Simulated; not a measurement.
**MoS2: accuracy against cost in an optics calculation**

Aim: the cheapest settings that give the static response of MoS2 within 1 % of the best run.

Main program and level: unnamed code; DFT, PBE, plane-wave PAW, default files, scalar-relativistic, independent-particle optical response without local fields.

Report form: the programs' logs are mostly left out.

## (1) The starting structure

The cell holds 3 atoms: 1 Mo and 2 S. Cell: a = 3.169 Å, b = 3.169 Å, c = 30.061 Å, α = 90.0°, β = 90.0°, γ = 120.0°. It derives from MoS2. One layer cut from layered MoS2. Vacuum lies along c. The height across the vacuum is the one that the program set for its solve, not the one typed.

Structure file:

```cif
data_structure
_symmetry_space_group_name_H-M 'P 1'
_symmetry_Int_Tables_number 1
_cell_length_a 3.1690
_cell_length_b 3.1690
_cell_length_c 30.0606
_cell_angle_alpha 90.000
_cell_angle_beta 90.000
_cell_angle_gamma 120.000
_cell_volume 261.44
loop_
_atom_site_label
_atom_site_type_symbol
_atom_site_fract_x
_atom_site_fract_y
_atom_site_fract_z
_atom_site_occupancy
Mo1 Mo 0.00000 0.00000 0.31820 1
S2 S 0.66667 0.33333 0.26613 1
S3 S 0.66667 0.33333 0.37026 1
```

## (2) Relaxation

Spectra hang on bond lengths, so the cell is first brought to its minimum.

Input file input.yaml:

```yaml
crystal:
  lattice:
    - [3.169, 0.0, 0.0]
    - [-1.5845, 2.7444345, 0.0]
    - [0.0, 0.0, 19.130296]
  atoms:
    - { symbol: Mo, position: [0.0, 0.0, 0.5] }
    - { symbol: S, position: [0.66666667, 0.33333333, 0.41818485] }
    - { symbol: S, position: [0.66666667, 0.33333333, 0.58181515] }
  periodic: [true, true, false]
kpoints:
  mp_grid: { grid: [8, 8, 1] }
scf:
  occupations: { method: fermi_dirac, width: 0.05 }
hamiltonian:
  xc: pbe
  pseudopotentials: { kind: paw }
output:
  forces: true
  stress: true
relax:
  f_tol: 0.02
  max_steps: 50
  cell: {}
```

The run is started by

```bash
dft run input.yaml --threads 4 --pin off --max-ram 8192MiB --backend cpu --events-out ev --progress --plain --runs-dir out
```

It took 4.9 s on 4 threads of Arm Neoverse V2, shared host; peak memory 0.48 GiB; 17 s of CPU time.

The relaxation ends with a largest force component of 1.8e-4 eV/Å.

## (3) Ground state and bands

First the ground state: is it a metal or has it a gap?

Input file input.yaml:

```yaml
crystal:
  lattice:
    - [3.1846831535, 0.0, 0.0]
    - [-1.5923415768, 2.7580165139, 0.0]
    - [0.0, 0.0, 18.13]
  atoms:
    - { symbol: Mo, position: [0.0, 0.0, 0.5] }
    - { symbol: S, position: [0.6666666667, 0.3333333333, 0.4138053063] }
    - { symbol: S, position: [0.6666666667, 0.3333333333, 0.5861946937] }
kpoints:
  mp_grid: { grid: [8, 8, 1] }
  band_path:
    path:
      - [0.0, 0.0, 0.0]
      - [0.5, 0.0, 0.0]
      - [0.33333333, 0.33333333, 0.0]
      - [0.0, 0.0, 0.0]
    npoints: 16
scf:
  occupations: { method: fermi_dirac, width: 0.05 }
  n_extra_bands: 7
hamiltonian:
  xc: pbe
  pseudopotentials: { kind: paw }
output:
  forces: true
  stress: true
  populations: true
  write_bands: true
```

Wall time 2 s (4 threads); peak memory 0.42 GiB.

There is a gap, 1.66 eV on the path, so no carriers' term is needed.

## (4) Spectrum

With the density converged, the vertical transitions are summed over the zone.

input.yaml, the sections that differ from step 3:

```yaml
kpoints:
  mp_grid: { grid: [8, 8, 1] }
scf:
  occupations: { method: fixed }
output:
  optics:
    e_range: [0, 15]
    de: 0.05
    sigma: 0.15
    nscf_kmesh: { grid: [21, 21, 1] }
    bands: { spectra_wanted_up_to: 15 }
# crystal, hamiltonian: as in step 3
```

It took 19 s on 4 threads; peak memory 0.91 GiB.

The absorbance of the free sheet, E ∥ x or y has structure finer than the step of the table below, so its rows give means over 0.5 eV, whole bins alone (the curve runs from 0 to 15 eV). Peaks (eV: height): 2.85: 27.3, 4.35: 18.2, 6.25: 15.4, 10.75: 18.0.

The absorbance of the free sheet, E ∥ x or y by photon energy; means over each step:

photon energy (eV), absorbance of the free sheet, E ∥ x or y (%) and a bar:
```
      1.0        0.0 
      1.5        0.8 #
      2.0        4.5 #######
      2.5       13.4 ####################
      3.0       20.0 ##############################
      3.5       14.8 ######################
      4.0       15.2 #######################
      4.5       16.6 #########################
      5.0       15.3 #######################
      5.5       12.8 ###################
      6.0       14.8 ######################
      6.5       11.3 #################
      7.0        8.9 #############
      7.5        8.8 #############
      8.0        4.9 #######
      8.5        4.5 #######
      9.0        8.1 ############
      9.5        9.3 ##############
     10.0       11.7 ##################
     10.5       17.0 ##########################
     11.0       16.1 ########################
     11.5       12.4 ###################
     12.0       12.8 ###################
     12.5       11.0 ################
     13.0       10.2 ###############
     13.5        9.8 ###############
     14.0        9.0 #############
     14.5        7.8 ############
```

## (5) K-mesh of the sum at mesh points

A plain sum over mesh points converges slowly, because sharp features of the joint density of states are sampled at few places.

Changes to input.yaml since step 4:

```diff
@@ -21,3 +21,4 @@
     sigma: 0.15
-    nscf_kmesh: { grid: [21, 21, 1] }
+    nscf_kmesh: { grid: [8, 8, 1] }
+    kdotp_interpolation: "off"
     bands: { spectra_wanted_up_to: 15 }
```

The other runs of the series differ from it in this setting alone.

```
k-mesh of the sum at mesh points  static polarisability along x (Å)  against the last (%)  curve against the last (%)   time  memory (GiB)
                           8×8×1                              7.364                 +0.33                        27.1  3.9 s          0.45
                         10×10×1                              7.313                 -0.36                        21.3  4.8 s          0.46
                         14×14×1                              7.341                 +0.01                         9.6  7.1 s          0.48
                         19×19×1                               7.34                 -0.00                         6.7   11 s          0.58
                         26×26×1                               7.34                 +0.00                         2.3   18 s          0.77
                         35×35×1                               7.34                 +0.00                         0.0   30 s           1.1
```

The curve's departure is the area between Im ε of a run and of the last, over the area under the last, as far as both reach. Times are for 4 threads of Arm Neoverse V2, shared host.

The absorbance of the free sheet has structure finer than the step of the table below, so its rows give means over 0.5 eV, whole bins alone (the curve runs from 0 to 15 eV). Peaks (eV: height): 8×8×1 2.75: 28.0, 3.40: 18.8, 4.25: 26.2, 5.30: 17.2, 6.15: 17.0, 10.35: 23.6, 11.80: 16.4; 19×19×1 2.85: 27.3, 3.55: 17.4, 3.95: 17.7, 4.40: 20.7, 4.90: 17.0, 5.75: 15.3, 10.70: 18.8; 35×35×1 2.85: 27.3, 4.35: 18.3, 6.25: 15.5, 10.75: 18.0.

The runs together. The absorbance of the free sheet by photon energy; means over each step:

```
photon energy (eV)  8×8×1 (%)  19×19×1 (%)  35×35×1 (%)
               1.0          0            0            0
               1.5     0.0960        0.841        0.812
               2.0       6.41         4.61         4.52
               2.5       11.4         13.3         13.4
               3.0       20.9         20.0         20.0
               3.5       14.1         14.5         14.8
               4.0       13.2         14.8         15.2
               4.5       18.9         16.7         16.6
               5.0       12.7         15.5         15.3
               5.5       14.3         12.7         12.8
               6.0       13.9         15.0         14.8
               6.5       11.8         11.3         11.3
               7.0       9.22         8.83         8.87
               7.5       7.38         8.95         8.78
               8.0       4.90         4.71         4.90
               8.5       5.95         4.48         4.50
               9.0       8.73         7.91         8.05
               9.5       7.16         9.28         9.27
              10.0       9.53         11.9         11.8
              10.5       21.4         17.2         17.0
              11.0       13.3         16.1         16.1
              11.5       10.7         12.4         12.4
              12.0       15.2         12.7         12.8
              12.5       9.85         11.0         11.0
              13.0       11.4         10.4         10.2
              13.5       7.99         9.42         9.78
              14.0       9.82         9.07         8.94
              14.5       7.48         7.69         7.77
```

Even the cheapest run, 8×8×1, lies within 1 % of the last. The whole curve is within 5 % from 26×26×1 on.

## (6) K-mesh with k·p interpolation

Interpolation inside the mesh's cells should converge on much coarser meshes.

Changes to input.yaml since step 5:

```diff
@@ -21,4 +21,3 @@
     sigma: 0.15
-    nscf_kmesh: { grid: [8, 8, 1] }
-    kdotp_interpolation: "off"
+    nscf_kmesh: { grid: [9, 9, 1] }
     bands: { spectra_wanted_up_to: 15 }
```

The other runs of the series differ from it in this setting alone.

```
k-mesh with k·p interpolation  static polarisability along x (Å)  against the last (%)  main peak (eV)  curve against the last (%)   time  memory (GiB)
                        9×9×1                               7.34                 +0.00            2.84                         0.1  8.8 s          0.72
                      12×12×1                               7.34                 +0.00            2.84                         0.1   10 s          0.79
                      15×15×1                              7.339                 +0.00            2.84                         0.0   14 s          0.88
                      21×21×1                               7.34                 +0.01            2.84                         0.3   19 s          0.91
                      30×30×1                              7.339                 +0.00            2.84                         0.0   31 s           1.1
```

Times are for 4 threads of Arm Neoverse V2, shared host.

The absorbance of the free sheet has structure finer than the step of the table below, so its rows give means over 0.5 eV, whole bins alone (the curve runs from 0 to 15 eV). Peaks (eV: height): 9×9×1 = 15×15×1 2.85: 27.3, 4.35: 18.2, 6.25: 15.4, 10.75: 18.0; 30×30×1 2.85: 27.3, 4.35: 18.2, 6.25: 15.3, 10.75: 18.0.

The runs together. The absorbance of the free sheet by photon energy; means over each step:

```
photon energy (eV)  9×9×1 = 15×15×1 (%)  30×30×1 (%)
               1.0                    0            0
               1.5                0.809        0.810
               2.0                 4.52         4.52
               2.5                 13.4         13.4
               3.0                 20.0         20.0
               3.5                 14.8         14.8
               4.0                 15.2         15.2
               4.5                 16.6         16.6
               5.0                 15.3         15.4
               5.5                 12.8         12.8
               6.0                 14.8         14.8
               6.5                 11.3         11.3
               7.0                 8.87         8.87
               7.5                 8.79         8.79
               8.0                 4.90         4.90
               8.5                 4.48         4.48
               9.0                 8.08         8.09
               9.5                 9.25         9.25
              10.0                 11.8         11.8
              10.5                 17.0         17.0
              11.0                 16.1         16.1
              11.5                 12.4         12.4
              12.0                 12.8         12.8
              12.5                 11.0         11.0
              13.0                 10.2         10.2
              13.5                 9.79         9.79
              14.0                 8.96         8.96
              14.5                 7.75         7.75
```

Even the cheapest run, 9×9×1, lies within 1 % of the last. The whole curve is within 5 % from 9×9×1 on.

## (7) Number of bands

Each empty band adds transitions at higher energy and a little to the static response.

Changes to input.yaml since step 6:

```diff
@@ -21,3 +21,3 @@
     sigma: 0.15
-    nscf_kmesh: { grid: [9, 9, 1] }
-    bands: { spectra_wanted_up_to: 15 }
+    nscf_kmesh: { grid: [21, 21, 1] }
+    bands: { spectra_wanted_up_to: 6 }
```

The other runs of the series differ from it in this setting alone.

```
number of bands  polarisability from the summed bands alone (angstrom)  against the last (%)  main peak (eV)  time  memory (GiB)
       23 bands                                                  7.067                 -3.67            2.84  13 s          0.71
       33 bands                                                  7.282                 -0.75            2.84  16 s          0.82
       48 bands                                                  7.311                 -0.36            2.84  19 s          0.91
       88 bands                                                   7.33                 -0.09            2.84  31 s           1.2
      157 bands                                                  7.337                 +0.00            2.84  67 s           1.5
```

Times are for 4 threads of Arm Neoverse V2, shared host.

The runs together. Absorbance of the free sheet, 23 bands = 48 bands = 157 bands against photon energy; read off at these points:

```
photon energy (eV)  absorbance of the free sheet, 23 bands = 48 bands = 157 bands (%)
             1.250                                                             1.3e-4
             1.500                                                              0.233
             1.750                                                               3.48
             2.000                                                               4.53
             2.250                                                               5.04
             2.500                                                               12.0
             2.750                                                               25.6
             2.850                                                               27.3
             3.000                                                               20.8
             3.250                                                               11.7
             3.500                                                               15.7
             3.750                                                               15.4
             4.000                                                               14.3
             4.250                                                               17.4
             4.350                                                               18.2
             4.500                                                               16.8
             4.750                                                               14.7
             5.000                                                               15.4
             5.250                                                               14.7
             5.500                                                               11.7
             5.750                                                               14.4
             6.000                                                               14.7
```

From 33 bands on, the result stays within 1 % of the last run, at 23 % of its time. With the program's estimate for the higher bands added, the runs give 7.340 to 7.340, so the estimate removes most of this error.

## (8) Basis size

The basis has to describe filled and empty states alike.

Changes to input.yaml since step 7:

```diff
@@ -16,2 +16,4 @@
   pseudopotentials: { kind: paw }
+basis:
+  ecutwfc: 230.0
 output:
@@ -22,2 +24,2 @@
     nscf_kmesh: { grid: [21, 21, 1] }
-    bands: { spectra_wanted_up_to: 6 }
+    bands: { spectra_wanted_up_to: 15 }
```

The other runs of the series differ from it in this setting alone.

```
basis size  static polarisability along x (Å)  against the last (%)  main peak (eV)  curve against the last (%)   time  memory (GiB)
    230 eV                              7.364                 +0.33            2.82                         3.2  9.6 s           0.7
    290 eV                              7.316                 -0.33            2.84                         0.6   13 s          0.76
    360 eV                               7.34                 +0.00            2.84                         0.1   16 s          0.82
    420 eV                               7.34                 +0.00            2.84                         0.1   19 s          0.91
    520 eV                               7.34                 -0.00            2.84                         0.1   26 s             1
    670 eV                               7.34                 +0.00            2.84                         0.0   37 s           1.3
```

Times are for 4 threads of Arm Neoverse V2, shared host.

Even the cheapest run, 230 eV, lies within 1 % of the last. The whole curve is within 5 % from 230 eV on.

## (9) K-mesh of the static perturbation run

This series holds local fields and the functional's kernel, unlike the sums above. Perturbation theory needs no empty bands, but the field response converges with the mesh more slowly than the energy.

Input file input.yaml:

```yaml
crystal:
  lattice:
    - [3.1846831535, 0.0, 0.0]
    - [-1.5923415768, 2.7580165139, 0.0]
    - [0.0, 0.0, 18.13]
  atoms:
    - { symbol: Mo, position: [0.0, 0.0, 0.5] }
    - { symbol: S, position: [0.6666666667, 0.3333333333, 0.4138053063] }
    - { symbol: S, position: [0.6666666667, 0.3333333333, 0.5861946937] }
  periodic: [true, true, false]
kpoints:
  mp_grid: { grid: [6, 6, 1] }
scf:
  occupations: { method: fixed }
hamiltonian:
  xc: pbe
  pseudopotentials: { kind: paw }
dielectric:
  field_mesh: kpoints
```

The other runs of the series differ from it in this setting alone.

```
k-mesh of the static perturbation run  static polarisability along x (Å)  against the last (%)   time  memory (GiB)
                                6×6×1                              6.736                 -2.79  7.6 s          0.68
                                7×7×1                              6.818                 -1.60  9.2 s          0.72
                              10×10×1                              6.913                 -0.23   17 s          0.92
                              13×13×1                              6.929                 +0.00   27 s           1.2
```

Times are for 4 threads of Arm Neoverse V2, shared host.

From 10×10×1 on, the result stays within 1 % of the last run, at 65 % of its time.

## (10) Results

| Quantity | Value |
| --- | --- |
| k-mesh of the sum at mesh points | 8×8×1 (7.364 Å, 3.9 s) |
| k-mesh with k·p interpolation | 9×9×1 (7.340 Å, 8.8 s) |
| number of bands | 33 bands (7.282 angstrom, 16 s) |
| basis size | 230 eV (7.364 Å, 9.6 s) |
| k-mesh of the static perturbation run | 10×10×1 (6.913 Å, 17 s) |

What this shows: Settings that hold the static response within 1 %: number of bands (summed bands alone): 33 bands; k-mesh of the static perturbation run: 10×10×1; basis size: 230 eV; k-mesh of the sum at mesh points: 8×8×1; k-mesh with k·p interpolation: 9×9×1. The static response is most sensitive to the number of bands (summed bands alone), where the cheapest run is off by 3.7 %. For the whole curve within 5 %: k-mesh of the sum at mesh points: 26×26×1; k-mesh with k·p interpolation: 9×9×1; basis size: 230 eV. Converging each setting alone doesn't prove that they hold together. Convergence concerns the numerics only. In the base spectrum excitons and phonon-assisted transitions are missing, and so are local fields; PBE gaps are as a rule too small, which pulls the onset down and the polarisability up. In the base run ε includes the program's bounded estimate of what the bands above those summed add. In the base run the cell is 18.1 Å high, and the in-plane polarisability is (ε − 1) times that height over 4π; a run in another cell uses its own height.

[Logs are printed without paths, hosts, clocks, repeated set-up lines and the standing remarks that a program may print on its own settings, such as how far it seeks lower states.]

[Hosts, paths, dates, database ids (printed as entryN), source tags and the programs' standing remarks are cut or masked in the printed files.]
